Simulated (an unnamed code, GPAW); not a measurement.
# Cost against accuracy in the optics of SiO (model structure), part 2 of 2

How far do the settings move the optical read-outs of SiO (model structure)? The structure is a model built here, which may or may not match a known phase. The cell is first relaxed with the unnamed code.

GPAW 26.7.0; DFT, revPBE, plane-wave PAW (GPAW data sets), scalar-relativistic, RPA, optical limit.

So far. Step 3 (Ground state): There is a gap, 1.51 eV on this mesh (points off the mesh can give less), so no carriers' term is needed. Step 6 (Scissors of 1 eV): The static polarisability goes from 1.69 to 1.37 Å and the strongest peak goes from 9.45 to 10.5 eV.

## Step 7: Fewer bands

How many empty bands does the window need?

Contents of df.py:

```python
from gpaw.response.df import DielectricFunction

df = DielectricFunction('full.gpw', frequencies={'type': 'nonlinear', 'domega0': 0.03, 'omega2': 8},
                        ecut=30,
                        eta=0.1,
                        nbands=24,
                        truncation='2D',
                        txt='df.txt')
for direction in ['x']:
    df.get_polarizability(xc='RPA', direction=direction, filename=f'df_{direction}.csv')
```

On the command line:

```console
$ OMP_NUM_THREADS=1 python df.py
```

Numbers of over 12 decimals in the logs are rounded to 6 here.

The program printed:

```text
Using integrator: PointIntegrator
NonLinearFrequencyDescriptor(from 0.000 to 34.099 eV, 412 points)
Nonperiodic BCs:  [False False  True]
Using integrator: PointIntegrator
NonLinearFrequencyDescriptor(from 0.000 to 34.099 eV, 412 points)
Nonperiodic BCs:  [False False  True]

Calculating chi0 body with:
    Ground state adapter containing:
    Number of spins: 1
    Number of kpoints: 336
    Number of irreducible kpoints: 104
    Number of completely occupied states: 10
    Number of partially occupied states: 10

    Linear response parametrization:
    q_c: [0.0, 0.0, 0.0]
[...]
Calculating chi0 optical extensions with:
    Ground state adapter containing:
    Number of spins: 1
    Number of kpoints: 336
    Number of irreducible kpoints: 104
    Number of completely occupied states: 10
    Number of partially occupied states: 10

    Linear response parametrization:
    Number of frequency points: 412
    Planewave cutoff: 30.0
    Number of bands: 24
    Number of planewaves: 91
    Broadening (eta): 0.1
Integrating chi0 head and wings.

Symmetries of q_c:
    Direct symmetries (Uq -> q): 2
    Indirect symmetries (TUq -> q): 2
In total 4 allowed symmetries.

104 groups of equivalent kpoints. 69.047619% reduction.

Integral kind: spectral function wings
```

This step gave:

```
static polarisability along x : 1.609 Å
```

The runs together. Absorbance of the free sheet against photon energy; read off at these points:

```
photon energy (eV)  base run (%)  fewer bands (%)
              0.00             0                0
              0.50       0.00698          0.00694
              1.00        0.0492           0.0489
              1.50         0.953            0.949
              1.88          2.24             2.23
              2.00          1.72             1.72
              2.50          1.60             1.60
              3.00         0.619            0.615
              3.50          1.46             1.45
              4.00          2.42             2.35
              4.38          3.85             3.76
              4.50          3.34             3.25
              5.00          3.63             3.56
              5.50          4.45             4.34
              6.00          5.40                -
              6.50          4.98                -
              7.00          3.80                -
              7.50          3.41                -
              7.91          5.98                -
              8.00          5.64                -
              8.50          5.55                -
              9.00          5.84                -
              9.50          8.26                -
             10.00          6.86                -
             10.50          5.20                -
             11.00          4.65                -
             11.50          5.84                -
             11.63          6.27                -
             12.00          5.92                -
             12.50          5.06                -
             13.00          5.49                -
             13.43          6.77                -
             13.50          6.73                -
             14.00          5.32                -
             14.40          7.67                -
             14.50          7.64                -
             15.00          6.79                -
             15.50          6.13                -
             16.00          5.90                -
             16.50          5.90                -
             17.00          6.14                -
             17.50          4.71                -
```

The static polarisability goes from 1.69 to 1.61 Å.

## Step 8: Local-field cutoff, 20 eV

The size of the dielectric matrix is changed.

Contents of df.py:

```python
from gpaw.response.df import DielectricFunction

df = DielectricFunction('full.gpw', frequencies={'type': 'nonlinear', 'domega0': 0.03, 'omega2': 8},
                        ecut=20,
                        eta=0.1,
                        nbands=52,
                        truncation='2D',
                        txt='df.txt')
for direction in ['z']:
    df.get_polarizability(xc='RPA', direction=direction, filename=f'df_{direction}.csv')
```

On the command line:

```console
$ OMP_NUM_THREADS=1 python df.py
```

The program printed:

```text
Using integrator: PointIntegrator
NonLinearFrequencyDescriptor(from 0.000 to 43.870 eV, 448 points)
Nonperiodic BCs:  [False False  True]
Using integrator: PointIntegrator
NonLinearFrequencyDescriptor(from 0.000 to 43.870 eV, 448 points)
Nonperiodic BCs:  [False False  True]

Calculating chi0 body with:
    Ground state adapter containing:
    Number of spins: 1
    Number of kpoints: 336
    Number of irreducible kpoints: 104
    Number of completely occupied states: 10
    Number of partially occupied states: 10

    Linear response parametrization:
    q_c: [0.0, 0.0, 0.0]
[...]
Calculating chi0 optical extensions with:
    Ground state adapter containing:
    Number of spins: 1
    Number of kpoints: 336
    Number of irreducible kpoints: 104
    Number of completely occupied states: 10
    Number of partially occupied states: 10

    Linear response parametrization:
    Number of frequency points: 448
    Planewave cutoff: 20.0
    Number of bands: 52
    Number of planewaves: 35
    Broadening (eta): 0.1
Integrating chi0 head and wings.

Symmetries of q_c:
    Direct symmetries (Uq -> q): 2
    Indirect symmetries (TUq -> q): 2
In total 4 allowed symmetries.

104 groups of equivalent kpoints. 69.047619% reduction.

Integral kind: spectral function wings
```

The local-field cutoff is low, so local fields may not be converged.

The Im polarisability per area has structure finer than the step of the table below, so its rows give means over 0.5 eV, whole bins alone (the curve runs from 0 to 17.7 eV). Peaks (eV: height): base run 7.50: 0.229, 8.89: 0.303, 11.03: 0.296, 12.67: 0.304, 14.96: 0.461; local-field cutoff, 20 eV 7.50: 0.237, 8.89: 0.306, 11.03: 0.297, 12.67: 0.314, 14.96: 0.464.

The runs together. Table of Im polarisability per area by photon energy; means over each step:

```
photon energy (eV)  base run (Å)  local-field cutoff, 20 eV (Å)
               0.5        4.2e-4                         4.3e-4
               1.0       0.00106                        0.00110
               1.5       0.00434                        0.00464
               2.0        0.0104                         0.0110
               2.5        0.0225                         0.0235
               3.0        0.0353                         0.0354
               3.5        0.0330                         0.0329
               4.0        0.0180                         0.0186
               4.5        0.0301                         0.0314
               5.0        0.0723                         0.0749
               5.5        0.0581                         0.0588
               6.0        0.0733                         0.0738
               6.5         0.107                          0.107
               7.0         0.163                          0.167
               7.5         0.186                          0.191
               8.0         0.150                          0.151
               8.5         0.178                          0.179
               9.0         0.279                          0.279
               9.5         0.202                          0.199
              10.0         0.133                          0.134
              10.5         0.184                          0.188
              11.0         0.269                          0.270
              11.5         0.238                          0.237
              12.0         0.272                          0.274
              12.5         0.295                          0.303
              13.0         0.274                          0.282
              13.5         0.257                          0.264
              14.0         0.236                          0.240
              14.5         0.282                          0.295
              15.0         0.449                          0.454
              15.5         0.427                          0.431
              16.0         0.411                          0.417
              16.5         0.360                          0.367
              17.0         0.304                          0.306
```

## Step 9: Runs side by side

Missteps, static runs and runs along another axis are left out of this table.

The series side by side:

```
no.                       run  static polarisability along x (Å)
  1  dielectric function, RPA                              1.688
  2          scissors of 1 eV                              1.365
  3               fewer bands                              1.609
```

## Step 10: What came out

```json
{
 "static polarisability along x": "1.69 Å",
 "strongest absorbance peak": "9.45 eV",
 "peak absorbance": "8.33 %"
}
```

The static polarisability moves most in “scissors of 1 eV” (-19 %) and “fewer bands” (-5 %). In the base run the highest peak of the absorbance is 8.3 % of normally incident light, at 9.45 eV (E ∥ x, up to 18 eV). Across the runs of step 9 the static polarisability along x runs from 1.37 Å (scissors of 1 eV) to 1.69 Å (dielectric function, RPA). Excitons and phonon-assisted transitions are missing; revPBE gaps are as a rule too small, which pulls the onset down and the polarisability up. The sum runs over mesh points, so small or evenly spaced maxima can still be ripples of the mesh. The curves end at 18 eV, about where the summed bands run out. GPAW gives the polarisability directly, with the Coulomb interaction cut off across the sheet. In this version of GPAW the matrix elements of the optical limit are incomplete, which can lower ε − 1 by up to a tenth where first-row anions or d states rule, and shift it by more in d metals.

[Machine, clock and banner lines and Python warnings are left out of the logs.]

[Logs are printed without paths, hosts, clocks, repeated set-up lines and the standing remarks that a program may print on its own settings, such as how far it seeks lower states.]

[Hosts, paths, dates, database ids (printed as entryN), source tags and the programs' standing remarks are cut or masked in the printed files.]
